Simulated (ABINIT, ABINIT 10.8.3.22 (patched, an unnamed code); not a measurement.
# BeSe (F-43m): bands and cutoff in G0W0 with ABINIT

Wanted: a converged G0W0 gap of BeSe (F-43m), or an estimate of the limit.

Method: PBE and many-body steps on it, plane waves, in ABINIT 10.8.3.22 (patched build).

The database entry behind the starting cell differs from later determinations by our own check (about 1.3 % short), so it need not match the best structure at ambient conditions.

**1. Starting point**

It takes space group F-43m (No. 216, cubic). Conventional cell: a = 5.070 Å, b = 5.070 Å, c = 5.070 Å, α = 90.00°, β = 90.00°, γ = 90.00°. Be has 4 Se at 2.20 Å nearest. Nearest to Se lie 4 Be at 2.20 Å. Farther neighbours and most contacts between anions are not listed.

The cell and positions come from the Crystallography Open Database and are kept as given unless a step says otherwise.

**2. Empty states on the mesh, 4×4×4 mesh, 91 bands**

This step: ABINIT 10.8.3.22 (patched build); DFT, PBE, plane waves, norm-conserving pseudopotentials.

The sums over transitions need many empty states on a uniform mesh; this step solves for them.

File run.abi:

```
acell 3*1.0 Angstrom
rprim 
  0.000000000000 2.535000000000 2.535000000000
  2.535000000000 -0.000000000000 2.535000000000
  2.535000000000 2.535000000000 -0.000000000000
ntypat 2
znucl 4 34
natom 2
typat 1 2
xred 
  0.000000000000 0.000000000000 0.000000000000
  0.250000000000 0.250000000000 0.250000000000
pp_dirpath "pseudos"
pseudos "Be.upf, Se.upf"
ecut 39
ngkpt 4 4 4
nshiftk 1
shiftk 0 0 0
kptopt 1
chksymbreak 0
iscf -2
irdden 1
istwfk *1
nband 91
nbdbuf 8
tolwfr 1e-09
nstep 60
prtvol 0
indata_prefix "in"
outdata_prefix "out"
tmpdata_prefix "tmp"
```

Run with:

```console
$ abinit run.abi > log
```

Numbers of over 12 decimals in the logs are rounded to 6 here.

Output:

```text
.Version 10.8.3.22 of ABINIT. v10.8.2 released Aug 2026.

 Symmetries : space group F-4 3 m (#216); Bravais cF (face-center cubic)
[... echo of the input left out ...]
== DATASET  1 ==================================================================
-   mpi_nproc: 1, omp_nthreads: -1 (-1 if OMP is not activated)

--- !DatasetInfo
iteration_state: {dtset: 1, }
dimensions: {natom: 2, nkpt: 8, mband: 91, nsppol: 1, nspinor: 1, nspden: 1, mpw: 2637, }
cutoff_energies: {ecut:  39.0, pawecutdg:  -1.0, }
[...]
3.40778    3.40778    3.43619    3.43619    3.43619    3.61448    3.61448    3.61765
   3.61765    3.61765    3.70967    3.70967    3.70967    3.82216    3.82365    3.82843
   3.82917    3.83013    3.84854
 prteigrs : prtvol=0 or 1, do not print more k-points.

== END DATASET(S) ==============================================================
================================================================================

 -outvars: echo values of variables after computation  --------
            nband          91
             nkpt           8
          spgroup         216
 [... the other variables as echoed above ...]

 Calculation completed.
```

The job ended after 43 s (1 MPI rank of Intel Xeon Platinum 8375C at 2.90GHz (Ice Lake), shared host; peak memory 0.09 GiB).

Numbers from this step:

- gap: 2.536 eV
- k of the valence top: 0, 0, 0
- k of the conduction bottom: 0.5, 0.5, 0
- least direct gap: 4.698 eV
- k points computed: 8
- lowest point of the top converged band, above the valence top: 89.3829 eV

On this mesh the gap is 2.536 eV.

The density comes from a self-consistent run that is not shown.

**3. Screening, 4×4×4 mesh, 19 bands, screening to 62.6 eV**

The RPA dielectric matrix is built and inverted for each q.

This step: RPA screening on PBE, plane waves, norm-conserving pseudopotentials.

run.abi: that of step 2 with these lines changed.

```diff
@@ -20,10 +20,11 @@
 chksymbreak 0
-iscf -2
-irdden 1
 istwfk *1
-nband 91
-nbdbuf 8
-tolwfr 1e-09
-nstep 60
-prtvol 0
+occopt 1
+irdwfk 1
+optdriver 3
+nband 19
+ecuteps 2.3
+inclvkb 2
+awtr 1
+symchi 1
 indata_prefix "in"
```

Run with:

```console
$ abinit run.abi > log
```

Output:

```text
.Version 10.8.3.22 of ABINIT. v10.8.2 released Aug 2026.

 Symmetries : space group F-4 3 m (#216); Bravais cF (face-center cubic)
[... echo of the input left out ...]
== DATASET  1 ==================================================================
-   mpi_nproc: 1, omp_nthreads: -1 (-1 if OMP is not activated)

--- !DatasetInfo
iteration_state: {dtset: 1, }
dimensions: {natom: 2, nkpt: 8, mband: 19, nsppol: 1, nspinor: 1, nspden: 1, mpw: 2637, }
cutoff_energies: {ecut:  39.0, pawecutdg:  -1.0, }
electrons: {nelect:   2.00000000E+01, charge:   0.00000000E+00, occopt:   1.00000000E+00, tsmear:   1.00000000E-02, }

 SCREENING: Calculation of the susceptibility and dielectric matrices

 Based on a program developped by R.W. Godby, V. Olevano, G. Onida, and L. Reining.
 Incorporated in ABINIT by V. Olevano, G.-M. Rignanese, and M. Torrent.
.Using double precision arithmetic ; gwpc =  8

[... cell and pseudopotentials left out ...]
--------------------------------------------------------------------------------

 ==== K-mesh for the wavefunctions ====
 Number of points in the irreducible wedge :     8
[... list of points left out ...]
 Together with 24 symmetry operations and time-reversal symmetry
 yields    64 points in the full Brillouin Zone.

 ==== Q-mesh for the screening function ====
 Number of points in the irreducible wedge :     8
[... list of points left out ...]
 Together with 24 symmetry operations and time-reversal symmetry
 yields    64 points in the full Brillouin Zone.

 setmesh: FFT mesh size selected  =    24x   24x   24
          total number of points  =        13824

 vcoul_init : cutoff-mode = AUXILIARY_FUNCTION
 q-points for optical limit:   1
     1)      0.000010    0.000020    0.000030

- screening: taking advantage of time-reversal symmetry
- Maximum band index for partially occupied states nbvw = 10
- Remaining bands to be divided among processors   nbcw = 9
- Number of bands treated by each node ~9

 Number of electrons calculated from density =   20.0000; Expected =   20.0000
 average of density, n =  0.090964
 r_s =    1.3794
 omega_plasma =   29.0931 [eV]

 calculating chi0 at frequencies [eV] :
  1    0.000000E+00    0.000000E+00
  2    0.000000E+00    2.909312E+01

--------------------------------------------------------------------------------
  q-point number  1        q = ( 0.000000, 0.000000, 0.000000) [r.l.u.]
--------------------------------------------------------------------------------
[... chi0 elements left out ...]
 For q-point:  0.000010 0.000020 0.000030
  dielectric constant =   7.0160
  dielectric constant without local fields =   7.8423

  Average fulfillment of the sum rule on Im[epsilon] for q-point    1 :     15.05  [%]
[... wings left out ...]
  q-point number  2        q = ( 0.250000, 0.000000, 0.000000) [r.l.u.]
--------------------------------------------------------------------------------
[... chi0 elements left out ...]
  Average fulfillment of the sum rule on Im[epsilon] for q-point    2 :     36.14  [%]

 [... 6 further q-points ...]
```

Elapsed: 4.2 s, on 1 MPI rank; peak memory 0.15 GiB.

This step gave:

| Property | Result |
| --- | --- |
| ε∞ with local fields, on this mesh, along the program's q direction | 7.016 |
| the same without local fields | 7.842 |
| plasma frequency | 29.09 eV |
| plane waves in the screening matrix | 27 |

Local fields lower ε∞ by 11 %. On a Γ-centred mesh this coarse the value itself is usually too large, while a short band sum pulls it down.

**4. 19 bands, 62.6 eV**

The self-energy is evaluated for the states that the input lists, and the levels follow from it, in one-shot runs by the linearised quasiparticle equation.

This step: G0W0 on PBE, plane waves, norm-conserving pseudopotentials.

run.abi: that of step 3 with these lines changed.

```diff
@@ -23,8 +23,17 @@
 irdwfk 1
-optdriver 3
+optdriver 4
 nband 19
+gwcalctyp 0
+ecutsigx 39
+symsigma 1
+nkptgw 2
+kptgw 
+  0.0000000000 0.0000000000 0.0000000000
+  0.5000000000 0.5000000000 0.0000000000
+bdgw 
+  8 14
+  9 12
 ecuteps 2.3
-inclvkb 2
-awtr 1
-symchi 1
+irdscr 1
+ppmodel 1
 indata_prefix "in"
```

Run with:

```console
$ abinit run.abi > log
```

Output:

```text
.Version 10.8.3.22 of ABINIT. v10.8.2 released Aug 2026.

 Symmetries : space group F-4 3 m (#216); Bravais cF (face-center cubic)
[... echo of the input left out ...]
== DATASET  1 ==================================================================
-   mpi_nproc: 1, omp_nthreads: -1 (-1 if OMP is not activated)

--- !DatasetInfo
iteration_state: {dtset: 1, }
dimensions: {natom: 2, nkpt: 8, mband: 19, nsppol: 1, nspinor: 1, nspden: 1, mpw: 2637, }
cutoff_energies: {ecut:  39.0, pawecutdg:  -1.0, }
electrons: {nelect:   2.00000000E+01, charge:   0.00000000E+00, occopt:   1.00000000E+00, tsmear:   1.00000000E-02, }

 SIGMA: Calculation of the GW corrections

 Based on a program developped by R.W. Godby, V. Olevano, G. Onida, and L. Reining.
 Incorporated in ABINIT by V. Olevano, G.-M. Rignanese, and M. Torrent.
.Using double precision arithmetic ; gwpc =  8

[... cell and pseudopotentials left out ...]
--------------------------------------------------------------------------------

 ==== K-mesh for the wavefunctions ====
 Number of points in the irreducible wedge :     8
[... list of points left out ...]
 Together with 24 symmetry operations and time-reversal symmetry
 yields    64 points in the full Brillouin Zone.

 ==== Q-mesh for screening function ====
 Number of points in the irreducible wedge :     8
[... list of points left out ...]
 Together with 24 symmetry operations and time-reversal symmetry
 yields    64 points in the full Brillouin Zone.

 vcoul_init : cutoff-mode = AUXILIARY_FUNCTION
 q-points for optical limit:   1
     1)      0.000010    0.000020    0.000030
 setmesh: FFT mesh size selected  =    40x   40x   40
          total number of points  =        64000

 Number of electrons calculated from density =   20.0000; Expected =   20.0000
 average of density, n =  0.090964
 r_s =    1.3794
 omega_plasma =   29.0931 [eV]

 === KS Band Gaps ===
  >>>> For spin  1
   Minimum direct gap =   4.6980 [eV], located at k-point      :   0.0000  0.0000  0.0000
   Fundamental gap    =   2.5364 [eV], Top of valence bands at :   0.0000  0.0000  0.0000
                                       Bottom of conduction at :   0.5000  0.5000  0.0000
 SIGMA fundamental parameters:
 PLASMON POLE MODEL  1
 number of plane-waves for SigmaX                 2637
 number of plane-waves for SigmaC and W             27
 number of plane-waves for wavefunctions          2637
 number of bands                                    19
 number of independent spin polarizations            1
 number of spinorial components                      1
 number of k-points in IBZ                           8
 number of q-points in IBZ                           8
 number of symmetry operations                      24
 number of k-points in BZ                           64
 number of q-points in BZ                           64
 number of frequencies for dSigma/dE                 9
 frequency step for dSigma/dE [eV]                0.25
 number of omega for Sigma on real axis              0
 max omega for Sigma on real axis  [eV]           0.00
 zcut for avoiding poles [eV]                     0.10

 EPSILON^-1 parameters (SCR file):
 dimension of the eps^-1 matrix on file             27
 dimension of the eps^-1 matrix used                27
 number of plane-waves for wavefunctions          2637
 number of bands                                    19
 number of q-points in IBZ                           8
 number of frequencies                               2
 number of real frequencies                          1
 number of imag frequencies                          1

 matrix elements of self-energy operator (all in [eV])

 Perturbative Calculation

--- !SelfEnergy_ee
iteration_state: {dtset: 1, }
kpoint     : [   0.000,    0.000,    0.000, ]
spin       : 1
KS_gap     :    4.698
QP_gap     :    6.461
Delta_QP_KS:    1.763
data: !SigmaeeData |
     Band     E0 <VxcDFT>   SigX SigC(E0)      Z dSigC/dE  Sig(E)    E-E0       E
        8   4.095 -14.348 -18.023   2.778   0.823  -0.215 -15.087  -0.739   3.355
        9   4.095 -14.348 -18.023   2.778   0.823  -0.215 -15.087  -0.739   3.355
       10   4.095 -14.348 -18.023   2.778   0.823  -0.215 -15.087  -0.739   3.355
       11   8.793 -12.390  -7.761  -3.392   0.828  -0.208 -11.366   1.024   9.816
       12   9.119 -10.924  -5.780  -3.123   0.826  -0.211  -9.255   1.668  10.787
       13   9.119 -10.924  -5.780  -3.123   0.826  -0.211  -9.255   1.668  10.787
       14   9.119 -10.924  -5.780  -3.123   0.826  -0.211  -9.255   1.668  10.787

--- !SelfEnergy_ee
iteration_state: {dtset: 1, }
kpoint     : [   0.500,    0.500,    0.000, ]
spin       : 1
KS_gap     :    5.347
QP_gap     :    7.171
Delta_QP_KS:    1.825
data: !SigmaeeData |
     Band     E0 <VxcDFT>   SigX SigC(E0)      Z dSigC/dE  Sig(E)    E-E0       E
        9   1.285 -12.815 -17.053   3.200   0.804  -0.244 -13.649  -0.835   0.450
       10   1.285 -12.815 -17.053   3.200   0.804  -0.244 -13.649  -0.835   0.450
       11   6.631  -9.438  -5.262  -2.992   0.836  -0.197  -8.448   0.990   7.621
       12   8.295 -10.266  -5.601  -3.021   0.832  -0.202  -8.898   1.368   9.663

== END DATASET(S) ==============================================================
================================================================================

 -outvars: echo values of variables after computation  --------
           etotal      0.0000000000E+00
            nband          19
             nkpt           8
          spgroup         216
 [... the other variables as echoed above ...]

 Calculation completed.
```

Elapsed: 3.1 s, on 1 MPI rank; peak memory 0.17 GiB.

This step gave:

```yaml
g0w0_gap_on_the_points_computed: 4.266 eV
starting_gap_on_the_mesh: 2.536 eV
k_of_the_valence_top: 0, 0, 0
k_of_the_conduction_bottom: 0.5, 0.5, 0
z_at_the_valence_top: 0.823
z_at_the_conduction_bottom: 0.836
least_direct_g0w0_gap_on_the_computed_points: 6.461 eV
```

The gap on the mesh goes from 2.54 eV to 4.27 eV, a correction of +1.73 eV.

**5. Screening, 4×4×4 mesh, 40 bands, screening to 114.3 eV**

This step: RPA screening on PBE, plane waves, norm-conserving pseudopotentials.

run.abi: that of step 4 with these lines changed.

```diff
@@ -23,17 +23,8 @@
 irdwfk 1
-optdriver 4
-nband 19
-gwcalctyp 0
-ecutsigx 39
-symsigma 1
-nkptgw 2
-kptgw 
-  0.0000000000 0.0000000000 0.0000000000
-  0.5000000000 0.5000000000 0.0000000000
-bdgw 
-  8 14
-  9 12
-ecuteps 2.3
-irdscr 1
-ppmodel 1
+optdriver 3
+nband 40
+ecuteps 4.2
+inclvkb 2
+awtr 1
+symchi 1
 indata_prefix "in"
```

Run with:

```console
$ abinit run.abi > log
```

Output:

```text
.Version 10.8.3.22 of ABINIT. v10.8.2 released Aug 2026.

 Symmetries : space group F-4 3 m (#216); Bravais cF (face-center cubic)
[... echo of the input left out ...]
== DATASET  1 ==================================================================
-   mpi_nproc: 1, omp_nthreads: -1 (-1 if OMP is not activated)

--- !DatasetInfo
iteration_state: {dtset: 1, }
dimensions: {natom: 2, nkpt: 8, mband: 40, nsppol: 1, nspinor: 1, nspden: 1, mpw: 2637, }
cutoff_energies: {ecut:  39.0, pawecutdg:  -1.0, }
electrons: {nelect:   2.00000000E+01, charge:   0.00000000E+00, occopt:   1.00000000E+00, tsmear:   1.00000000E-02, }

 SCREENING: Calculation of the susceptibility and dielectric matrices

 Based on a program developped by R.W. Godby, V. Olevano, G. Onida, and L. Reining.
 Incorporated in ABINIT by V. Olevano, G.-M. Rignanese, and M. Torrent.
.Using double precision arithmetic ; gwpc =  8

[... cell and pseudopotentials left out ...]
--------------------------------------------------------------------------------

 ==== K-mesh for the wavefunctions ====
 Number of points in the irreducible wedge :     8
[... list of points left out ...]
 Together with 24 symmetry operations and time-reversal symmetry
 yields    64 points in the full Brillouin Zone.

 ==== Q-mesh for the screening function ====
 Number of points in the irreducible wedge :     8
[... list of points left out ...]
 Together with 24 symmetry operations and time-reversal symmetry
 yields    64 points in the full Brillouin Zone.

 setmesh: FFT mesh size selected  =    25x   25x   25
          total number of points  =        15625

 vcoul_init : cutoff-mode = AUXILIARY_FUNCTION
 q-points for optical limit:   1
     1)      0.000010    0.000020    0.000030

- screening: taking advantage of time-reversal symmetry
- Maximum band index for partially occupied states nbvw = 10
- Remaining bands to be divided among processors   nbcw = 30
- Number of bands treated by each node ~30

 Number of electrons calculated from density =   20.0000; Expected =   20.0000
 average of density, n =  0.090964
 r_s =    1.3794
 omega_plasma =   29.0931 [eV]

 calculating chi0 at frequencies [eV] :
  1    0.000000E+00    0.000000E+00
  2    0.000000E+00    2.909312E+01

--------------------------------------------------------------------------------
  q-point number  1        q = ( 0.000000, 0.000000, 0.000000) [r.l.u.]
--------------------------------------------------------------------------------
[... chi0 elements left out ...]
 For q-point:  0.000010 0.000020 0.000030
  dielectric constant =   6.8958
  dielectric constant without local fields =   7.8753

  Average fulfillment of the sum rule on Im[epsilon] for q-point    1 :     40.19  [%]
[... wings left out ...]
  q-point number  2        q = ( 0.250000, 0.000000, 0.000000) [r.l.u.]
--------------------------------------------------------------------------------
[... chi0 elements left out ...]
  Average fulfillment of the sum rule on Im[epsilon] for q-point    2 :     51.61  [%]

 [... 6 further q-points ...]
```

The job ended after 12 s (1 MPI rank; peak memory 0.16 GiB).

This step gave:

* ε∞ with local fields, on this mesh, along the program's q direction: 6.896
* the same without local fields: 7.875
* plasma frequency: 29.09 eV
* plane waves in the screening matrix: 89

(Part 1 of 2 ends here.)

[Paths, hosts, dates, memory and timing lines, banners, echoed tables and standing remarks are left out of the program output.]

[Logs are printed without paths, hosts, clocks, repeated set-up lines and the standing remarks that a program may print on its own settings, such as how far it seeks lower states.]

[Runs of the session that timed out or met a known fault of the program may be left out.]

[Hosts, paths, dates, database ids (printed as entryN), source tags and the programs' standing remarks are cut or masked in the printed files.]

[G0W0 gaps are taken among the corrected bands and points alone; a level outside them can change the order at an edge.]

[Where the unnamed code stands beside ABINIT at settings called matched, ABINIT's density can come from a denser mesh and the files from another edition; pairs whose starting gaps differed by over 0.03 eV were left out, so agreement reads better than it is.]
